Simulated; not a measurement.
# KSrCeSbO6 (F-43m): the gap up the ladder of methods

Aim: the gap of KSrCeSbO6 (F-43m) at several levels of theory on one structure, with the time that each takes.

Calculated with an electronic-structure code; density functionals, hybrids and G0W0, plane waves, PAW.

In doubt: a part-filled 4f shell, where there is one, can sit in one of many states (step 5), so energies may not be the lowest and differences between runs may mislead; derivatives with an open 4f shell can jump between states (step 5), which bears on forces and vibrations.

### 1. The structure

Symmetry: F-43m, No. 216, cubic system. Conventional cell: a = 8.464 Å, b = 8.464 Å, c = 8.464 Å, α = 90.00°, β = 90.00°, γ = 90.00°. Nearest to K lie 12 O at 2.99 Å. Nearest to Sr lie 12 O at 2.99 Å. Nearest to Ce lie 6 O at 2.22 Å. Sb has 6 O at 2.01 Å nearest. Nearest to O lie 1 Sb at 2.01 Å and 1 Ce at 2.22 Å and 2 Sr at 2.99 Å and 2 K at 2.99 Å. Farther neighbours and most contacts between anions are not listed.

Coordinates:

```cif
data_structure
_symmetry_space_group_name_H-M 'F-43m'
_symmetry_Int_Tables_number 216
_cell_length_a 8.4643
_cell_length_b 8.4643
_cell_length_c 8.4643
_cell_angle_alpha 90.000
_cell_angle_beta 90.000
_cell_angle_gamma 90.000
_cell_volume 606.43
loop_
_atom_site_label
_atom_site_type_symbol
_atom_site_symmetry_multiplicity
_atom_site_Wyckoff_symbol
_atom_site_fract_x
_atom_site_fract_y
_atom_site_fract_z
_atom_site_occupancy
K1 K 4 c 0.25000 0.25000 0.25000 1
Sr1 Sr 4 d 0.25000 0.25000 0.75000 1
Ce1 Ce 4 a 0.00000 0.00000 0.00000 1
Sb1 Sb 4 b 0.50000 0.00000 0.00000 1
O1 O 24 f 0.26259 0.00000 0.00000 1
```

The cell and positions are those that the Materials Project relaxed with its own functionals (PBE, PBE+U or r2SCAN), kept fixed. Spin-orbit coupling is left out unless a step names it.

### 2. LDA on the 6×6×6 mesh

This step: DFT, LDA, plane waves, PAW; PAW set soft_1.

input.yaml

```yaml
crystal:
  lattice:
    - [0.0, 4.23216437, 4.23216437]
    - [4.23216437, 0.0, 4.23216437]
    - [4.23216437, 4.23216437, 0.0]
  atoms:
    - { symbol: K, position: [0.75, 0.75, 0.75] }
    - { symbol: Sr, position: [0.25, 0.25, 0.25] }
    - { symbol: Ce, position: [0.0, 0.0, 0.0] }
    - { symbol: Sb, position: [0.5, 0.5, 0.5] }
    - { symbol: O, position: [0.73740685, 0.26259315, 0.26259315] }
    - { symbol: O, position: [0.26259315, 0.73740685, 0.73740685] }
    - { symbol: O, position: [0.73740685, 0.73740685, 0.26259315] }
    - { symbol: O, position: [0.26259315, 0.26259315, 0.73740685] }
    - { symbol: O, position: [0.26259315, 0.73740685, 0.26259315] }
    - { symbol: O, position: [0.73740685, 0.26259315, 0.73740685] }
kpoints:
  mp_grid: { grid: [6, 6, 6] }
  band_path:
    path:
      - [0.0, 0.0, 0.0]
      - [-0.5, -0.5, 0.0]
      - [-0.375, -0.375, 0.25]
      - [-0.375, 0.0, 0.375]
      - [0.0, 0.0, 0.5]
      - [-0.5, -0.25, 0.25]
    npoints: 1
hamiltonian:
  xc: lda
  pseudopotentials: { kind: paw, paw: { folder: soft_1 }, xc_functional: pbe }
scf:
  occupations: { method: fixed }
  n_extra_bands: 7
output:
  eigenvalues: true
  forces: true
  stress: true
```

Started as:

```
dft run input.yaml --threads 2 --pin off --max-ram 92160MiB --backend cuda --events-out ev --progress --plain --runs-dir out --devices 1 --max-vram 13GiB
```

Numbers of over 12 decimals in the logs are rounded to 6 here.

The program printed:

```text
scf.n_extra_bands = 7 over 41 filled bands (N_el = 82.0): the run solves 48 bands
GPUs: using 1 of 1 available (devices: 1).
Engine: dft, x86_64-unknown-linux-gnu
Pseudopotentials: kind: paw
Pseudopotential: K, paw, valence charge 9, recommended cutoff 420 eV (normal), soft_1/K.paw
Pseudopotential: Sr, paw, valence charge 10, recommended cutoff 420 eV (normal), soft_1/Sr.paw
Pseudopotential: Ce, paw, valence charge 12, recommended cutoff 420 eV (normal), soft_1/Ce.paw
Pseudopotential: Sb, paw, valence charge 15, recommended cutoff 420 eV (normal), soft_1/Sb.paw
Pseudopotential: O, paw, valence charge 6, recommended cutoff 420 eV (normal), soft_1/O.paw
Functional definition: SPW92
  exchange = slater_x
  correlation = pw_c
device memory: the entry about to start is reckoned to put 3.2 GiB on a device that reports 56.9 GiB free (of which the cap on the GPU budget leaves the run 13.0 GiB)
GPU FFT provider: cuFFT
GPU libraries: cuBLAS 13.8.2, cuFFT 12.4.0, cuSOLVER 12.3.4
Crystal: 10 atoms, lattice volume = 151.606 Å³
Basis set: ecut = 420 eV, 2975 PW (Γ)
Bands: 48, of which v1, the nominal top of the filled ones, is band 41 counted from 1 (40 counted from 0)
Symmetry: 24 space group operations
Space group: F-43m (ITA 216), of the structure as read, at distance tolerance 5.3e-5 Å
k-points: 16 of 216 (time reversal used)
Non-local potential: K, projectors of the file, l = 0: 3, l = 1: 2, l = 2: 2
Non-local potential: Sr, projectors of the file, l = 0: 3, l = 1: 2, l = 2: 2
Non-local potential: Ce, projectors of the file, l = 0: 3, l = 1: 2, l = 2: 2, l = 3: 3
Non-local potential: Sb, projectors of the file, l = 0: 2, l = 1: 2, l = 2: 2, l = 3: 1
Non-local potential: O, projectors of the file, l = 0: 2, l = 1: 2, l = 2: 1
PAW form: soft (Blöchl's): semilocal exchange-correlation on the pseudo side does not see the compensation charge
PAW frozen core: K, regenerated for the run's functional, and the local potential with it (the file was generated under x = pbe(κ = 0.804, μ = 0.219515), c = pbe(β = 0.066725))
PAW frozen core: Sr, regenerated for the run's functional, and the local potential with it (the file was generated under x = pbe(κ = 0.804, μ = 0.219515), c = pbe(β = 0.066725))
PAW frozen core: Ce, regenerated for the run's functional, and the local potential with it (the file was generated under x = pbe(κ = 0.804, μ = 0.219515), c = pbe(β = 0.066725))
PAW frozen core: Sb, regenerated for the run's functional, and the local potential with it (the file was generated under x = pbe(κ = 0.804, μ = 0.219515), c = pbe(β = 0.066725))
PAW frozen core: O, regenerated for the run's functional, and the local potential with it (the file was generated under x = pbe(κ = 0.804, μ = 0.219515), c = pbe(β = 0.066725))
PAW one-centre angular grid: K, 110 points (default); XC on 64 Gauss nodes
PAW one-centre angular grid: Sr, 110 points (default); XC on 64 Gauss nodes
PAW one-centre angular grid: Ce, 590 points (default); XC on 64 Gauss nodes
PAW one-centre angular grid: Sb, 590 points (default); XC on 64 Gauss nodes
PAW one-centre angular grid: O, 110 points (default); XC on 64 Gauss nodes
Initial density: superposition of atomic densities (chi_scale 0.1, normalization cell, long waves kept (reshape's long-wave potential 0.01 eV rms))
Initial wavefunctions: pseudopotential atomic-orbital guess
GPU buffer pool allocated for 91125 grid points (all kernels)
GPU transforms: local potential and band sums: pruned to the plane-wave sphere, on 45×45×45
Functional: x = slater, c = lda
SCF iter   1: F=—  HF=-21022.863965 eV  |F-HF|=—  |Δ(HF+E_count)|=         —  Δρ=3.19e-1  dr2=2.65e2  ethr=3.10e-3  ⟨swp⟩=4.9  Hψ=3054  notcnv=0  defer=60
preconditioner: auto → Resta (q_TF=auto, 2.463 Å⁻¹)  ε∞=7.1  [insulator: Δε(μ)=0.000 eV  Ē_g=10.682 eV  n_scr=50 (ndim 8)  ℏωp=26.3 eV  f_vac=0.000  ε∞_Penn≈7.1]
SCF iter   2: F=—  HF=-21054.822068 eV  |F-HF|=—  |Δ(HF+E_count)|=    3.20e1  Δρ=2.30e-1  dr2=8.63e1  ethr=3.10e-3  ⟨swp⟩=8.1  Hψ=2812  notcnv=0  defer=80
SCF iter   3: F=—  HF=-21030.187656 eV  |F-HF|=—  |Δ(HF+E_count)|=    2.46e1  Δρ=1.35e-1  dr2=3.26e1  ethr=3.10e-3  ⟨swp⟩=5.4  Hψ=2036  notcnv=0  defer=68
SCF iter   4: F=—  HF=-21017.312113 eV  |F-HF|=—  |Δ(HF+E_count)|=    1.29e1  Δρ=6.28e-2  dr2=7.07e0  ethr=3.10e-3  ⟨swp⟩=4.9  Hψ=2264  notcnv=0  defer=61
SCF iter   5: F=—  HF=-21017.225511 eV  |F-HF|=—  |Δ(HF+E_count)|=   8.66e-2  Δρ=1.99e-1  dr2=8.67e1  ethr=3.10e-3  ⟨swp⟩=4.4  Hψ=1841  notcnv=0  defer=46  recentre
SCF iter   6: F=—  HF=-21018.393847 eV  |F-HF|=—  |Δ(HF+E_count)|=    1.17e0  Δρ=6.64e-2  dr2=9.37e0  ethr=3.10e-3  ⟨swp⟩=5.0  Hψ=2465  notcnv=0  defer=74
SCF iter   7: F=—  HF=-21016.853471 eV  |F-HF|=—  |Δ(HF+E_count)|=    1.54e0  Δρ=5.23e-2  dr2=5.94e0  ethr=3.10e-3  ⟨swp⟩=3.7  Hψ=1271  notcnv=0  defer=64
SCF iter   8: F=—  HF=-21015.474586 eV  |F-HF|=—  |Δ(HF+E_count)|=    1.38e0  Δρ=2.45e-2  dr2=1.29e0  ethr=3.10e-3  ⟨swp⟩=4.1  Hψ=2373  notcnv=0  defer=40
SCF iter   9: F=—  HF=-21015.252484 eV  |F-HF|=—  |Δ(HF+E_count)|=   2.22e-1  Δρ=7.25e-3  dr2=1.10e-1  ethr=1.57e-3  ⟨swp⟩=2.9  Hψ=987  notcnv=0  defer=53
SCF iter  10: F=—  HF=-21015.253166 eV  |F-HF|=—  |Δ(HF+E_count)|=   6.82e-4  Δρ=7.64e-3  dr2=1.29e-1  ethr=1.34e-4  ⟨swp⟩=2.1  Hψ=785  notcnv=0  defer=55
SCF iter  11: F=—  HF=-21015.237770 eV  |F-HF|=—  |Δ(HF+E_count)|=   1.54e-2  Δρ=2.92e-3  dr2=1.85e-2  ethr=1.34e-4  ⟨swp⟩=2.3  Hψ=935  notcnv=0  defer=53
SCF iter  12: F=—  HF=-21015.235496 eV  |F-HF|=—  |Δ(HF+E_count)|=   2.27e-3  Δρ=1.17e-3  dr2=3.10e-3  ethr=2.25e-5  ⟨swp⟩=3.3  Hψ=1522  notcnv=0  defer=66
SCF iter  13: F=—  HF=-21015.235130 eV  |F-HF|=—  |Δ(HF+E_count)|=   3.66e-4  Δρ=1.96e-4  dr2=8.66e-5  ethr=3.79e-6  ⟨swp⟩=2.2  Hψ=984  notcnv=0  defer=69
SCF iter  14: F=—  HF=-21015.235194 eV  |F-HF|=—  |Δ(HF+E_count)|=   6.39e-5  Δρ=9.04e-5  dr2=1.84e-5  ethr=1.06e-7  ⟨swp⟩=1.9  Hψ=856  notcnv=0  defer=65
SCF iter  15: F=—  HF=-21015.235192 eV  |F-HF|=—  |Δ(HF+E_count)|=   2.44e-6  Δρ=2.46e-5  dr2=1.23e-6  ethr=2.24e-8  ⟨swp⟩=2.1  Hψ=972  notcnv=0  defer=77
SCF iter  16: F=-21015.235191 eV  HF=-21015.235191 eV  |F-HF|=5.10e-8  |Δ(HF+E_count)|=   2.02e-7  Δρ=5.04e-6  dr2=5.32e-8  ethr=1.22e-10  ⟨swp⟩=12.4  Hψ=4624  notcnv=0
SCF 1 converged in 16 iterations: F = -21015.235191 eV  dr2 = 5.32e-8
[...]
device memory: the entry about to start is reckoned to put 2.3 GiB on a device that reports 53.3 GiB free (of which the cap on the GPU budget leaves the run 13.0 GiB)
NSCF: frozen V_eff on 6 k-points
SCF converged after 16 iterations
Free energy (F): -21015.235191 eV
Harris-Foulkes:  -21015.235191 eV  (|F-HF|=5.10e-8)
Internal energy: -21015.235191 eV  (E = F + TS)
E sigma→0 (E₀):  -21015.235191 eV
Fermi energy:    7.477598 eV
--- Per-component energies (eV) ---
  E_band       = -372.120929
  E_kinetic    = 1895.096108
  E_local      = -5332.407547  (includes V_loc(G=0)·N_el)
  E_nonlocal   = 1077.757409
  E_hartree    = 1954.015122
  E_xc         = -974.199059
  E_vxc        = -1127.261409  (∫ρ·V_xc dr)
  E_paw        = -14041.956939  (= ΣΔE_a)
  E_vpaw       = -793.341421  (= ΣTr[D̂ρ^β])
  E_aug_tail   = 0.004808  (compensation charges beyond the density's cutoff)
  E_ewald      = -5595.671594
  E_core_change = 2.126501  (= ΣΔE_core)
  E_smearing   = -0.000000  (= −TS)
  E_closure    = -0.000000  (closes the sum)
  Σ components = -21015.235191   (vs F -21015.235191, Δ=0.00e0)
--- Forces (eV/Å), atoms counted from 1 ---
  atom   1  K     -0.00000000     0.00000000     0.00000000
  atom   2  Sr     0.00000000    -0.00000000    -0.00000000
  atom   3  Ce    -0.00000000     0.00000000    -0.00000000
  atom   4  Sb     0.00000000    -0.00000000    -0.00000000
  atom   5  O      0.10496000    -0.00000000     0.00000000
  atom   6  O     -0.10496000     0.00000000     0.00000000
  atom   7  O     -0.00000000     0.00000000    -0.10496000
  atom   8  O      0.00000000    -0.00000000     0.10496000
  atom   9  O      0.00000000     0.10496000    -0.00000000
  atom  10  O     -0.00000000    -0.10496000     0.00000000
  max |Σ_I F_I| component: 2.78e-17 eV/Å
--- Stress (GPa, compression-positive) ---
       -8.074689      -0.000000      -0.000000
       -0.000000      -8.074689       0.000000
       -0.000000       0.000000      -8.074689
  P = ⅓ Tr σ = -8.0747 GPa (-80.747 kbar)
--- Band table (eV; the first three rows and the last of 16) ---
  k-point 0: bands = [... 37 lower, 6.3745, 7.4776, 7.4776, 7.4776, 9.3611, 9.6570, 9.6570, 9.6570, ... 3 higher]
  k-point 1: bands = [... 37 lower, 6.4341, 7.3723, 7.3723, 7.3920, 9.3644, 9.6426, 9.6426, 9.6755, ... 3 higher]
  k-point 2: bands = [... 37 lower, 6.5965, 7.1493, 7.1493, 7.1786, 9.3687, 9.6128, 9.6187, 9.6187, ... 3 higher]
  k-point 15: bands = [... 37 lower, 6.3897, 6.4348, 6.8276, 7.2860, 9.3748, 9.5974, 9.6148, 9.6489, ... 3 higher]
```

It took 9.9 s on 1 × NVIDIA H100 80GB HBM3 (shared by 6 runs) with 2 threads of AMD EPYC 7R13 (Zen 3), shared host; peak memory 0.98 GiB.

This step gave:

```yaml
pressure: -8.075 GPa
gap: 1.884 eV
valence_top_at: Γ
conduction_bottom_at: Γ
least_direct_gap: 1.884 eV
```

The gap is direct, at Γ. The pressure of -8 GPa says that this functional would shrink the cell; it is kept.

### 3. PBEsol on the 6×6×6 mesh

This step: DFT, PBEsol, plane waves, PAW; PAW set soft_1.

input.yaml: that of step 2 with these lines changed.

```diff
@@ -28,3 +28,3 @@
 hamiltonian:
-  xc: lda
+  xc: pbesol
   pseudopotentials: { kind: paw, paw: { folder: soft_1 }, xc_functional: pbe }
@@ -37 +37,5 @@
   stress: true
+  write_density: true
+  write_potential: true
+  elf: true
+  volumetric_format: npy
```

The program printed:

```text
[...]
GPUs: using 1 of 1 available (devices: 1).
[...]
GPU FFT provider: cuFFT
GPU libraries: cuBLAS 13.8.2, cuFFT 12.4.0, cuSOLVER 12.3.4
Crystal: 10 atoms, lattice volume = 151.606 Å³
Basis set: ecut = 420 eV, 2975 PW (Γ), exchange–correlation on 90×90×90 points (8 copies of the dense FFT grid, shifted against one another)
Bands: 48, of which v1, the nominal top of the filled ones, is band 41 counted from 1 (40 counted from 0)
Symmetry: 24 space group operations
[...]
k-points: 16 of 216 (time reversal used)
[...]
GPU buffer pool allocated for 91125 grid points (all kernels)
[...]
SCF iter   1: F=—  HF=-21282.550259 eV  |F-HF|=—  |Δ(HF+E_count)|=         —  Δρ=2.58e-1  dr2=1.82e2  ethr=3.10e-3  ⟨swp⟩=4.9  Hψ=3049  notcnv=0  defer=61
[...]
atom   5  O      0.00913994    -0.00000000     0.00000000
  atom   6  O     -0.00913994     0.00000000    -0.00000000
  atom   7  O     -0.00000000     0.00000000    -0.00913994
  atom   8  O      0.00000000    -0.00000000     0.00913994
  atom   9  O      0.00000000     0.00913994    -0.00000000
  atom  10  O     -0.00000000    -0.00913994     0.00000000
  max |Σ_I F_I| component: 1.04e-17 eV/Å
--- Stress (GPa, compression-positive) ---
       -4.332257      -0.000000      -0.000000
       -0.000000      -4.332257       0.000000
       -0.000000       0.000000      -4.332257
  P = ⅓ Tr σ = -4.3323 GPa (-43.323 kbar)
--- Band table (eV; the first three rows and the last of 16) ---
  k-point 0: bands = [... 37 lower, 6.6246, 7.7244, 7.7244, 7.7244, 9.6410, 9.9378, 9.9378, 9.9378, ... 3 higher]
  k-point 1: bands = [... 37 lower, 6.6840, 7.6206, 7.6206, 7.6392, 9.6441, 9.9234, 9.9234, 9.9560, ... 3 higher]
  k-point 2: bands = [... 37 lower, 6.8461, 7.4004, 7.4004, 7.4266, 9.6482, 9.8992, 9.8998, 9.8998, ... 3 higher]
  k-point 15: bands = [... 37 lower, 6.6469, 6.6876, 7.0806, 7.5349, 9.6539, 9.8784, 9.8957, 9.9300, ... 3 higher]
[key lines of the parts left out:]
SCF converged after 18 iterations
Free energy (F): -21275.724088 eV
Fermi energy:    7.724401 eV
```

The job ended after 11 s (1 × NVIDIA H100 80GB HBM3 (shared by 6 runs) with 2 threads; peak memory 1 GiB).

This step gave:

```
pressure             : -4.332 GPa
gap                  : 1.917 eV
valence top at       : Γ
conduction bottom at : Γ
least direct gap     : 1.917 eV
```

The gap stands +0.03 eV against LDA.

### 4. PBE on the 6×6×6 mesh

This step: DFT, PBE, plane waves, PAW; PAW set soft_1.

input.yaml, the sections that differ from step 3:

```yaml
kpoints:
  mp_grid: { grid: [6, 6, 6] }
  band_path:
    path:
      - [[0.0, 0.0, 0.0], [-0.5, -0.5, 0.0], [-0.375, -0.375, 0.25]]
      - [[-0.375, 0.0, 0.375], [0.0, 0.0, 0.0], [0.0, 0.0, 0.5], [-0.5, -0.25, 0.25], [-0.5, -0.5, 0.0]]
    npoints: 10
hamiltonian:
  xc: pbe
  pseudopotentials: { kind: paw, paw: { folder: soft_1 } }
scf:
  occupations: { method: fermi_dirac, width: 0.02 }
  n_extra_bands: 7
# crystal, output: as in step 3
```

The program printed:

```text
[...]
GPUs: using 1 of 1 available (devices: 1).
[...]
GPU FFT provider: cuFFT
GPU libraries: cuBLAS 13.8.2, cuFFT 12.4.0, cuSOLVER 12.3.4
Crystal: 10 atoms, lattice volume = 151.606 Å³
Basis set: ecut = 420 eV, 2975 PW (Γ), exchange–correlation on 90×90×90 points (8 copies of the dense FFT grid, shifted against one another)
[...]
k-point 0: bands = [... 37 lower, 6.7820, 7.8658, 7.8658, 7.8658, 9.7887, 10.0834, 10.0834, 10.0834, ... 3 higher]
  k-point 1: bands = [... 37 lower, 6.8406, 7.7646, 7.7646, 7.7821, 9.7913, 10.0696, 10.0696, 10.1011, ... 3 higher]
  k-point 2: bands = [... 37 lower, 7.0006, 7.5492, 7.5492, 7.5732, 9.7950, 10.0466, 10.0466, 10.0534, ... 3 higher]
  k-point 15: bands = [... 37 lower, 6.8097, 6.8478, 7.2363, 7.6804, 9.8002, 10.0260, 10.0427, 10.0759, ... 3 higher]
[key lines of the parts left out:]
SCF converged after 13 iterations
Free energy (F): -21556.068676 eV
Fermi energy:    8.799635 eV
P = ⅓ Tr σ = 0.0725 GPa (0.725 kbar)
```

Elapsed: 12 s, on 1 × NVIDIA H100 80GB HBM3 (shared by 6 runs) with 2 threads; peak memory 1 GiB.

Numbers from this step:

| Item | Value |
| --- | --- |
| pressure | 0.07254 GPa |
| gap | 1.923 eV |
| valence top at | Γ |
| conduction bottom at | Γ |
| least direct gap | 1.923 eV |

The gap stands +0.04 eV against LDA.

### 5. PBE+SOC on the 6×6×6 mesh

The many-body steps leave out spin-orbit coupling, so its effect is taken from a two-component run, with twice the bands.

This step: DFT, PBE with spin-orbit coupling, plane waves, PAW; PAW set soft_1.

input.yaml: that of step 4 with these lines changed.

```diff
@@ -20,11 +20,18 @@
     path:
-      - [[0.0, 0.0, 0.0], [-0.5, -0.5, 0.0], [-0.375, -0.375, 0.25]]
-      - [[-0.375, 0.0, 0.375], [0.0, 0.0, 0.0], [0.0, 0.0, 0.5], [-0.5, -0.25, 0.25], [-0.5, -0.5, 0.0]]
-    npoints: 10
+      - [0.0, 0.0, 0.0]
+      - [-0.5, -0.5, 0.0]
+      - [-0.375, -0.375, 0.25]
+      - [-0.375, 0.0, 0.375]
+      - [0.0, 0.0, 0.5]
+      - [-0.5, -0.25, 0.25]
+    npoints: 1
 hamiltonian:
   xc: pbe
-  pseudopotentials: { kind: paw, paw: { folder: soft_1 } }
+  pseudopotentials: { kind: paw_fr, paw: { folder: soft_1 } }
 scf:
-  occupations: { method: fermi_dirac, width: 0.02 }
-  n_extra_bands: 7
+  occupations: { method: fixed }
+  n_extra_bands: 14
+magnetization:
+  noncollinear: true
+  spin_orbit: true
 output:
@@ -33,5 +40 @@
   stress: true
-  write_density: true
-  write_potential: true
-  elf: true
-  volumetric_format: npy
```

The program printed:

```text
[...]
GPUs: using 1 of 1 available (devices: 1).
[...]
non-collinear run that drives no moment, with spin-orbit: no starting moment large enough to seed its density (crystal.atoms[].spin), no starting occupations that ask for one, no magnetisation constraint and no magnetic field, so the semilocal B_xc is pinned to zero
[...]
k-point 0: bands = [... 78 lower, 7.8656, 7.8656, 7.8656, 7.8656, 9.7271, 9.7271, 10.0630, 10.0630, ... 10 higher]
  k-point 1: bands = [... 78 lower, 7.7704, 7.7714, 7.7782, 7.7782, 9.7283, 9.7283, 10.0419, 10.0419, ... 10 higher]
  k-point 2: bands = [... 78 lower, 7.5684, 7.5684, 7.5808, 7.5816, 9.7296, 9.7296, 9.9584, 9.9584, ... 10 higher]
  k-point 15: bands = [... 78 lower, 7.2254, 7.2450, 7.6748, 7.6767, 9.7271, 9.7289, 9.9417, 9.9437, ... 10 higher]
[key lines of the parts left out:]
SCF converged after 18 iterations
Magnetization: |M| = 0.0000 μB,  M = (+0.0000, +0.0000, +0.0000) μB
Free energy (F): -21564.997550 eV
Fermi energy:    7.865550 eV
P = ⅓ Tr σ = 0.0298 GPa (0.298 kbar)
```

Wall time 15 s (1 × NVIDIA H100 80GB HBM3 (shared by 6 runs) with 2 threads); peak memory 1.2 GiB; 22 s of CPU time.

Numbers from this step:

| Quantity | Value |
| --- | --- |
| pressure | 0.02980 GPa |
| gap | 1.860 eV |
| valence top at | Γ |
| conduction bottom at | X |
| least direct gap | 1.862 eV |

The gap stands −0.06 eV against PBE, and the conduction bottom moves to (-0.500, -0.500, 0.000).

(Continued in part 2 of 2.)

[Paths, hosts, dates, memory and timing lines, banners, echoed tables and standing remarks are left out of the program output.]

[Logs are printed without paths, hosts, clocks, repeated set-up lines and the standing remarks that a program may print on its own settings, such as how far it seeks lower states.]

[Runs of the session that timed out or met a known fault of the program may be left out.]

[Cells called generated may have been cut or substituted from an entry of the Crystallography Open Database or the Materials Project.]

[Hosts, paths, dates, database ids (printed as entryN), source tags and the programs' standing remarks are cut or masked in the printed files.]
